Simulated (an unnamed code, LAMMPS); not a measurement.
# An extra electron or hole in glassy 58SiO2-12Al2O3-15BaO-15Li2O (mol %) (102 atoms)

Aim: add and remove one electron in glassy 58SiO2-12Al2O3-15BaO-15Li2O (mol %) (102 atoms), with atoms held and relaxed, and read trapping energy and localisation.

Method: Kohn-Sham DFT, PBE, PAW (set soft_2), plane waves, in the unnamed code.

### 1. The starting structure

The cell holds 102 atoms: 19 Si, 8 Al, 5 Ba, 10 Li and 60 O. Its edges and angles: a = 11.138 Å, b = 11.138 Å, c = 11.138 Å, α = 90.0°, β = 90.0°, γ = 90.0°. 102 atoms (19 Si, 8 Al, 5 Ba, 10 Li, 60 O) placed at random at 2.98 g/cm³, melted at 4000 K for 10 ps at fixed volume with the Morse and Coulomb pair potential with partial charges (Pedone, Malavasi, Menziani, Cormack and Segre, J. Phys. Chem. B 110, 11780 (2006)). Quenched from 4000 K to 300 K at 10 K/ps and fixed volume, held 10 ps at zero pressure, then minimised at fixed cell.

Limits known from the start: The quench rate of 10 K/ps far exceeds what a furnace or splat quench reaches, so expect more defects and frozen-in strain than in a real sample. The starting topology of bonds comes from the classical model, and needn't be the one that DFT or experiment would give. Sampling is at Γ alone, for a cell whose shortest periodic width is 11 Å. Spin–orbit coupling is left out, which matters for the levels of the heavy elements.

### 2. Single point at the start

A single point comes first, to see the forces before anything moves.

Contents of input.yaml:

```yaml
crystal:
  lattice:
    - [11.13835, 0.0, 0.0]
    - [0.0, 11.13835, 0.0]
    - [0.0, 0.0, 11.13835]
  atoms:
    - { symbol: Si, position: [0.3264, 0.85854, 0.81426] }
    - { symbol: Si, position: [0.48056, 0.07001, 0.88824] }
    - { symbol: Si, position: [0.87111, 0.55566, 0.27917] }
    - { symbol: Si, position: [0.6497, 0.38028, 0.51851] }
    - { symbol: Si, position: [0.89108, 0.23641, 0.96813] }
    - { symbol: Si, position: [0.06192, 0.89874, 0.71724] }
    - { symbol: Si, position: [0.73347, 0.4403, 0.06435] }
    - { symbol: Si, position: [0.13733, 0.5859, 0.2271] }
    - { symbol: Si, position: [0.69203, 0.13541, 0.37864] }
    - { symbol: Si, position: [0.24203, 0.16971, 0.00687] }
    - { symbol: Si, position: [0.16439, 0.13768, 0.28281] }
    - { symbol: Si, position: [0.65003, 0.88192, 0.01978] }
    - { symbol: Si, position: [0.89815, 0.09832, 0.21051] }
    - { symbol: Si, position: [0.40243, 0.32422, 0.60595] }
    - { symbol: Si, position: [0.47724, 0.50948, 0.17648] }
    - { symbol: Si, position: [0.9043, 0.44371, 0.52715] }
    - { symbol: Si, position: [0.49992, 0.69122, 0.66893] }
    - { symbol: Si, position: [0.29242, 0.90506, 0.4015] }
    - { symbol: Si, position: [0.68302, 0.90842, 0.62284] }
    - { symbol: Al, position: [0.61476, 0.64886, 0.3872] }
    - { symbol: Al, position: [0.43618, 0.03686, 0.61571] }
    - { symbol: Al, position: [0.6855, 0.64149, 0.85522] }
    - { symbol: Al, position: [0.87374, 0.71182, 0.64506] }
    - { symbol: Al, position: [0.84161, 0.99248, 0.85775] }
    - { symbol: Al, position: [0.54648, 0.90565, 0.29722] }
    - { symbol: Al, position: [0.29306, 0.39022, 0.34578] }
    - { symbol: Al, position: [0.11837, 0.4234, 0.98738] }
    - { symbol: Ba, position: [0.07686, 0.88903, 0.04776] }
    - { symbol: Ba, position: [0.12889, 0.22684, 0.71804] }
    - { symbol: Ba, position: [0.98387, 0.85256, 0.41733] }
    - { symbol: Ba, position: [0.47817, 0.39387, 0.88748] }
    - { symbol: Ba, position: [0.20085, 0.58959, 0.60924] }
    - { symbol: Li, position: [0.35752, 0.65693, 0.39388] }
    - { symbol: Li, position: [0.54722, 0.29603, 0.26058] }
    - { symbol: Li, position: [0.25422, 0.63531, 0.99684] }
    - { symbol: Li, position: [0.33855, 0.79904, 0.14074] }
    - { symbol: Li, position: [0.7593, 0.82572, 0.26845] }
    - { symbol: Li, position: [0.70799, 0.15537, 0.74484] }
    - { symbol: Li, position: [0.96572, 0.60215, 0.85453] }
    - { symbol: Li, position: [0.0355, 0.31414, 0.3823] }
    - { symbol: Li, position: [0.909, 0.09803, 0.58255] }
    - { symbol: Li, position: [0.45929, 0.70549, 0.96872] }
    - { symbol: O, position: [0.39101, 0.88486, 0.29538] }
    - { symbol: O, position: [0.77826, 0.15867, 0.25881] }
    - { symbol: O, position: [0.32868, 0.82883, 0.95323] }
    - { symbol: O, position: [0.83077, 0.49479, 0.15491] }
    - { symbol: O, position: [0.02435, 0.37619, 0.55386] }
    - { symbol: O, position: [0.62213, 0.87046, 0.15933] }
    - { symbol: O, position: [0.38534, 0.7459, 0.74583] }
    - { symbol: O, position: [0.01709, 0.14489, 0.28722] }
    - { symbol: O, position: [0.74776, 0.97247, 0.73758] }
    - { symbol: O, position: [0.20463, 0.26241, 0.33604] }
    - { symbol: O, position: [0.77927, 0.93207, 0.98525] }
    - { symbol: O, position: [0.55495, 0.16745, 0.82491] }
    - { symbol: O, position: [0.79542, 0.82701, 0.57191] }
    - { symbol: O, position: [0.12562, 0.55087, 0.90021] }
    - { symbol: O, position: [0.11579, 0.47553, 0.13557] }
    - { symbol: O, position: [0.62859, 0.7556, 0.95042] }
    - { symbol: O, position: [0.77142, 0.64992, 0.31346] }
    - { symbol: O, position: [0.56607, 0.59803, 0.75841] }
    - { symbol: O, position: [0.60467, 0.43825, 0.13659] }
    - { symbol: O, position: [0.77486, 0.31131, 0.0163] }
    - { symbol: O, position: [0.36199, 0.37671, 0.48041] }
    - { symbol: O, position: [0.6407, 0.26992, 0.41771] }
    - { symbol: O, position: [0.19586, 0.87837, 0.76473] }
    - { symbol: O, position: [0.04748, 0.00626, 0.62638] }
    - { symbol: O, position: [0.78612, 0.37246, 0.57235] }
    - { symbol: O, position: [0.59489, 0.79925, 0.66761] }
    - { symbol: O, position: [0.21535, 0.52832, 0.33462] }
    - { symbol: O, position: [0.78494, 0.08253, 0.46945] }
    - { symbol: O, position: [0.20816, 0.13115, 0.14432] }
    - { symbol: O, position: [0.60755, 0.80446, 0.39515] }
    - { symbol: O, position: [0.19506, 0.6952, 0.15946] }
    - { symbol: O, position: [0.20351, 0.01477, 0.34822] }
    - { symbol: O, position: [0.90211, 0.57926, 0.56829] }
    - { symbol: O, position: [0.15743, 0.09824, 0.92078] }
    - { symbol: O, position: [0.40762, 0.98296, 0.78304] }
    - { symbol: O, position: [0.7119, 0.52222, 0.9512] }
    [... 18 atom lines left out ...]
    - { symbol: O, position: [0.23089, 0.31096, 0.98463] }
    - { symbol: O, position: [0.81721, 0.67482, 0.78265] }
    - { symbol: O, position: [0.22013, 0.78667, 0.42509] }
    - { symbol: O, position: [0.54614, 0.35287, 0.61271] }
    - { symbol: O, position: [0.45503, 0.65072, 0.54395] }
    - { symbol: O, position: [0.41826, 0.56349, 0.06016] }
kpoints:
  mp_grid: { grid: [1, 1, 1] }
hamiltonian:
  xc: pbe
scf:
  occupations: { method: gaussian, width: 0.05 }
output:
  forces: true
```

Run with:

```console
$ dft run input.yaml --threads 4 --pin off --max-ram 8192MiB --backend cpu --events-out ev --progress --plain --runs-dir out
```

Numbers of over 12 decimals in the logs are rounded to 6 here.

What it wrote:

```text
[...]
Pseudopotentials: kind: paw
Pseudopotential: Si, paw, valence charge 4, recommended cutoff 420 eV (normal), Si.paw
Pseudopotential: Al, paw, valence charge 3, recommended cutoff 420 eV (normal), Al.paw
Pseudopotential: Ba, paw, valence charge 10, recommended cutoff 420 eV (normal), Ba.paw
Pseudopotential: Li, paw, valence charge 3, recommended cutoff 420 eV (normal), Li.paw
Pseudopotential: O, paw, valence charge 6, recommended cutoff 420 eV (normal), O.paw
[... 5 lines on functional and potentials left out ...]
Crystal: 102 atoms, lattice volume = 1381.855 Å³
Basis set: ecut = 420 eV, 27081 PW (Γ), exchange–correlation on 150×150×150 points (8 copies of the dense FFT grid, shifted against one another)
Bands: 372, of which v1, the nominal top of the filled ones, is band 270 counted from 1 (269 counted from 0)
Symmetry: 1 space group operations
Space group: P1 (ITA 1), of the structure as read, at distance tolerance 1.1e-4 Å
k-points: 1
[... 11 lines on functional and potentials left out ...]
Initial density: superposition of atomic densities (neutral atoms: chi_scale 0, normalization atom), corrected by the library's trained network
Initial wavefunctions: pseudopotential atomic-orbital guess
[...]
SCF iter   1: F=—  HF=-82346.112307 eV  |F-HF|=—  |Δ(HF+E_count)|=         —  Δρ=1.74e-3  dr2=4.70e-2  ethr=1.77e-3  ⟨swp⟩=6.0  Hψ=1765  notcnv=0  defer=82
preconditioner: auto → Resta (q_TF=auto, 2.333 Å⁻¹)  ε∞=3.3  [insulator: Δε(μ)=3.668 eV  Ē_g=15.014 eV  σ=0.050 eV  W_gap=1.00  n_scr=304 (ndim 8)  ℏωp=22.6 eV  f_vac=0.108  D(μ)=0.00/eV (n_scr^D=0)  ε∞_Penn≈3.3]
SCF iter   2: F=—  HF=-82346.122605 eV  |F-HF|=—  |Δ(HF+E_count)|=   1.03e-2  Δρ=9.53e-4  dr2=1.24e-2  ethr=8.70e-6  ⟨swp⟩=2.0  Hψ=688  notcnv=0  defer=82
SCF iter   3: F=—  HF=-82346.127147 eV  |F-HF|=—  |Δ(HF+E_count)|=   4.54e-3  Δρ=4.33e-4  dr2=3.67e-3  ethr=2.29e-6  ⟨swp⟩=2.0  Hψ=484  notcnv=0  defer=23
automatic band count: iteration 3 solves 313 bands in place of 372: the levels show a gap, and the empty bands left out lie too high to hold charge; the band table lists the bands solved (type scf.n_extra_bands for more)
SCF iter   4: F=—  HF=-82346.127837 eV  |F-HF|=—  |Δ(HF+E_count)|=   6.90e-4  Δρ=1.29e-4  dr2=2.97e-4  ethr=6.80e-7  ⟨swp⟩=2.0  Hψ=477  notcnv=0  defer=23
SCF iter   5: F=—  HF=-82346.127923 eV  |F-HF|=—  |Δ(HF+E_count)|=   8.65e-5  Δρ=1.02e-4  dr2=1.30e-4  ethr=5.50e-8  ⟨swp⟩=2.0  Hψ=477  notcnv=0  defer=23
SCF iter   6: F=—  HF=-82346.127920 eV  |F-HF|=—  |Δ(HF+E_count)|=   3.78e-6  Δρ=2.80e-5  dr2=1.13e-5  ethr=2.40e-8  ⟨swp⟩=2.0  Hψ=477  notcnv=0  defer=23
SCF iter   7: F=—  HF=-82346.125582 eV  |F-HF|=—  |Δ(HF+E_count)|=   2.34e-3  Δρ=1.35e-5  dr2=2.34e-6  ethr=2.09e-9  ⟨swp⟩=2.0  Hψ=549  notcnv=0  defer=23
SCF iter   8: F=—  HF=-82346.125583 eV  |F-HF|=—  |Δ(HF+E_count)|=   1.13e-6  Δρ=6.16e-6  dr2=4.72e-7  ethr=4.33e-10  ⟨swp⟩=2.0  Hψ=518  notcnv=0  defer=34
SCF iter   9: F=-82346.125583 eV  HF=-82346.125583 eV  |F-HF|=2.01e-8  |Δ(HF+E_count)|=   3.20e-7  Δρ=1.91e-6  dr2=5.06e-8  ethr=1.85e-11  ⟨swp⟩=4.0  Hψ=1055  notcnv=0
SCF 1 converged in 9 iterations: F = -82346.125583 eV  dr2 = 5.06e-8
[...]
SCF converged after 9 iterations
Free energy (F): -82346.125583 eV
Harris-Foulkes:  -82346.125583 eV  (|F-HF|=2.01e-8)
Internal energy: -82346.125583 eV  (E = F + TS)
E sigma→0 (E₀):  -82346.125583 eV
Fermi energy:    6.025810 eV
--- Per-component energies (eV) ---
[...]
Σ components = -82346.125583   (vs F -82346.125583, Δ=0.00e0)
--- Forces (eV/Å), atoms counted from 1 ---
  atom   1  Si     1.36853047     0.42083263     0.43543622
  atom   2  Si    -0.77616035    -0.68274813     0.24921575
  atom   3  Si     0.08573975    -0.81676520     0.35613174
  atom   4  Si     0.74580520     0.28563778    -1.64402113
[...]
atom 102  O     -0.92895112     1.14040206    -2.27011115
  max |Σ_I F_I| component: 2.90e-4 eV/Å
```

It took 7.7 s on 4 threads of Intel Xeon Platinum 8488C (Sapphire Rapids), shared host; peak memory 1.9 GiB.

The r.m.s. force at the start is 0.84 eV/Å.

### 3. Relaxation

With the cell held, the atoms are moved downhill towards a nearby minimum.

Contents of input.yaml:

```yaml
crystal:
  lattice:
    - [11.13835, 0.0, 0.0]
    - [0.0, 11.13835, 0.0]
    - [0.0, 0.0, 11.13835]
  atoms:
    [... the 102 atom lines of step 2 ...]
kpoints:
  mp_grid: { grid: [1, 1, 1] }
hamiltonian:
  xc: pbe
scf:
  occupations: { method: gaussian, width: 0.05 }
output:
  forces: true
relax:
  f_tol: 0.05
  max_steps: 120
```

What it wrote:

```text
[...]
Crystal: 102 atoms, lattice volume = 1381.855 Å³
Basis set: ecut = 420 eV, 27081 PW (Γ), exchange–correlation on 150×150×150 points (8 copies of the dense FFT grid, shifted against one another)
Bands: 372, of which v1, the nominal top of the filled ones, is band 270 counted from 1 (269 counted from 0)
Symmetry: 1 space group operations
[...]
k-points: 1
[...]
SCF iter   1: F=—  HF=-82346.112307 eV  |F-HF|=—  |Δ(HF+E_count)|=         —  Δρ=1.74e-3  dr2=4.70e-2  ethr=1.77e-3  ⟨swp⟩=6.0  Hψ=1765  notcnv=0  defer=82
[...]
SCF iter   5: F=—  HF=-82346.125574 eV  |F-HF|=—  |Δ(HF+E_count)|=   1.03e-4  Δρ=1.01e-4  dr2=1.28e-4  ethr=5.49e-8  ⟨swp⟩=2.0  Hψ=477  notcnv=0  defer=82
SCF iter   6: F=-82346.125578 eV  HF=-82346.125576 eV  |F-HF|=2.43e-6  |Δ(HF+E_count)|=   1.82e-6  Δρ=2.80e-5  dr2=1.13e-5  ethr=1.16e-8  ⟨swp⟩=2.0  Hψ=1113  notcnv=0
SCF 1 converged in 6 iterations: F = -82346.125578 eV  dr2 = 1.13e-5
[...]
relax step   1: F+E_penalty+E_count = -82346.12557846 eV  Δ(F+E_penalty+E_count) = +0.000e0 eV  max|allowed force component| = 2.490e0 eV/Å  Δτ_max = 0.0000 Å  (6 SCF iters, dr2 threshold 6.25e-5 eV, accepted)
[...]
relax step   2: F+E_penalty+E_count = -82348.60949806 eV  Δ(F+E_penalty+E_count) = -2.484e0 eV  max|allowed force component| = 1.435e0 eV/Å  Δτ_max = 0.1950 Å  (6 SCF iters, dr2 threshold 1.00e-4 eV, accepted)
[...]
relax step   3: F+E_penalty+E_count = -82349.98663960 eV  Δ(F+E_penalty+E_count) = -1.377e0 eV  max|allowed force component| = 5.871e-1 eV/Å  Δτ_max = 0.1526 Å  (6 SCF iters, dr2 threshold 1.00e-4 eV, accepted)
relax step   4: F+E_penalty+E_count = -82350.30642620 eV  Δ(F+E_penalty+E_count) = -3.198e-1 eV  max|allowed force component| = 4.389e-1 eV/Å  Δτ_max = 0.2000 Å  (6 SCF iters, dr2 threshold 5.77e-5 eV, accepted)
relax step   5: F+E_penalty+E_count = -82350.47820615 eV  Δ(F+E_penalty+E_count) = -1.718e-1 eV  max|allowed force component| = 2.945e-1 eV/Å  Δτ_max = 0.1400 Å  (6 SCF iters, dr2 threshold 3.22e-5 eV, accepted)
relax step   6: F+E_penalty+E_count = -82350.61217162 eV  Δ(F+E_penalty+E_count) = -1.340e-1 eV  max|allowed force component| = 3.191e-1 eV/Å  Δτ_max = 0.2000 Å  (6 SCF iters, dr2 threshold 3.91e-5 eV, accepted)
relax step   7: F+E_penalty+E_count = -82350.67006539 eV  Δ(F+E_penalty+E_count) = -5.789e-2 eV  max|allowed force component| = 1.979e-1 eV/Å  Δτ_max = 0.0626 Å  (5 SCF iters, dr2 threshold 4.59e-5 eV, accepted)
relax step   8: F+E_penalty+E_count = -82350.71380088 eV  Δ(F+E_penalty+E_count) = -4.374e-2 eV  max|allowed force component| = 3.070e-1 eV/Å  Δτ_max = 0.0888 Å  (6 SCF iters, dr2 threshold 1.51e-5 eV, accepted)
relax step   9: F+E_penalty+E_count = -82350.77424601 eV  Δ(F+E_penalty+E_count) = -6.045e-2 eV  max|allowed force component| = 2.001e-1 eV/Å  Δτ_max = 0.2000 Å  (6 SCF iters, dr2 threshold 3.62e-5 eV, accepted)
relax step  10: F+E_penalty+E_count = -82350.81107307 eV  Δ(F+E_penalty+E_count) = -3.683e-2 eV  max|allowed force component| = 2.174e-1 eV/Å  Δτ_max = 0.1972 Å  (6 SCF iters, dr2 threshold 1.70e-5 eV, accepted)
relax step  11: F+E_penalty+E_count = -82350.82968704 eV  Δ(F+E_penalty+E_count) = -1.861e-2 eV  max|allowed force component| = 3.167e-1 eV/Å  Δτ_max = 0.2000 Å  (7 SCF iters, dr2 threshold 2.01e-5 eV, accepted)
relax step  12: F+E_penalty+E_count = -82350.87784855 eV  Δ(F+E_penalty+E_count) = -4.816e-2 eV  max|allowed force component| = 2.142e-1 eV/Å  Δτ_max = 0.1188 Å  (6 SCF iters, dr2 threshold 1.00e-4 eV, accepted)
relax step  13: F+E_penalty+E_count = -82350.88610643 eV  Δ(F+E_penalty+E_count) = -8.258e-3 eV  max|allowed force component| = 1.976e-1 eV/Å  Δτ_max = 0.2000 Å  (7 SCF iters, dr2 threshold 2.10e-5 eV, accepted)
relax step  14: F+E_penalty+E_count = -82350.91927988 eV  Δ(F+E_penalty+E_count) = -3.317e-2 eV  max|allowed force component| = 1.571e-1 eV/Å  Δτ_max = 0.1048 Å  (6 SCF iters, dr2 threshold 1.79e-5 eV, accepted)
relax step  15: F+E_penalty+E_count = -82350.92311270 eV  Δ(F+E_penalty+E_count) = -3.833e-3 eV  max|allowed force component| = 1.515e-1 eV/Å  Δτ_max = 0.2000 Å  (7 SCF iters, dr2 threshold 1.56e-5 eV, accepted)
relax step  16: F+E_penalty+E_count = -82350.93357713 eV  Δ(F+E_penalty+E_count) = -1.046e-2 eV  max|allowed force component| = 1.258e-1 eV/Å  Δτ_max = 0.1463 Å  (7 SCF iters, dr2 threshold 1.45e-5 eV, accepted)
relax step  17: F+E_penalty+E_count = -82350.88814104 eV  Δ(F+E_penalty+E_count) = +4.544e-2 eV  max|allowed force component| = 3.627e-1 eV/Å  Δτ_max = 0.2000 Å  (7 SCF iters, dr2 threshold 1.09e-5 eV, rejected (line search))
relax step  18: F+E_penalty+E_count = -82350.94788925 eV  Δ(F+E_penalty+E_count) = -1.431e-2 eV  max|allowed force component| = 7.068e-2 eV/Å  Δτ_max = 0.0829 Å  (9 SCF iters, accepted)
relax step  19: F+E_penalty+E_count = -82350.94772009 eV  Δ(F+E_penalty+E_count) = +1.692e-4 eV  max|allowed force component| = 9.498e-2 eV/Å  Δτ_max = 0.0928 Å  (9 SCF iters, rejected (line search))
[...]
relax step  20: F+E_penalty+E_count = -82350.95382439 eV  Δ(F+E_penalty+E_count) = -5.935e-3 eV  max|allowed force component| = 1.975e-2 eV/Å  Δτ_max = 0.0464 Å  (9 SCF iters, accepted)
SCF converged after 9 iterations
Free energy (F): -82350.953824 eV
[...]
Internal energy: -82350.953824 eV  (E = F + TS)
E sigma→0 (E₀):  -82350.953824 eV
Fermi energy:    5.832992 eV
[...]
Σ components = -82350.953824   (vs F -82350.953824, Δ=0.00e0)
--- Forces (eV/Å), atoms counted from 1 ---
  atom   1  Si     0.00119863    -0.00845885     0.00545717
  atom   2  Si     0.00476162     0.00684164     0.01010887
  atom   3  Si    -0.00018759     0.00042726     0.00669007
  atom   4  Si     0.00415836    -0.00461246    -0.00685927
[...]
atom 102  O     -0.00334632     0.00258766     0.00743598
  max |Σ_I F_I| component: 8.03e-5 eV/Å
--- Relaxed structure (20 steps of the walk, 18 accepted, 0 SCFs on fresh bases) ---
  F+E_penalty+E_count = -82350.95382439 eV   max|allowed force component| = 1.975e-2 eV/Å
  atoms:
    - { symbol: Si, position: [0.321539, 0.865110, 0.837447] }
    - { symbol: Si, position: [0.484851, 0.070856, 0.885169] }
    - { symbol: Si, position: [0.877284, 0.555018, 0.273689] }
    - { symbol: Si, position: [0.644272, 0.396809, 0.509815] }
[...]
- { symbol: O, position: [0.416010, 0.560148, 0.037158] }
```

The job ended after 2.1 min (4 threads; peak memory 1.8 GiB).

The relaxation converged after 20 steps, 4.83 eV below its start, with a largest force component of 0.020 eV/Å.

[end of part 1 of 4]

[Logs are printed without paths, hosts, clocks, repeated set-up lines and the standing remarks that a program may print on its own settings, such as how far it seeks lower states.]

[Hosts, paths, dates, database ids (printed as entryN), source tags and the programs' standing remarks are cut or masked in the printed files.]
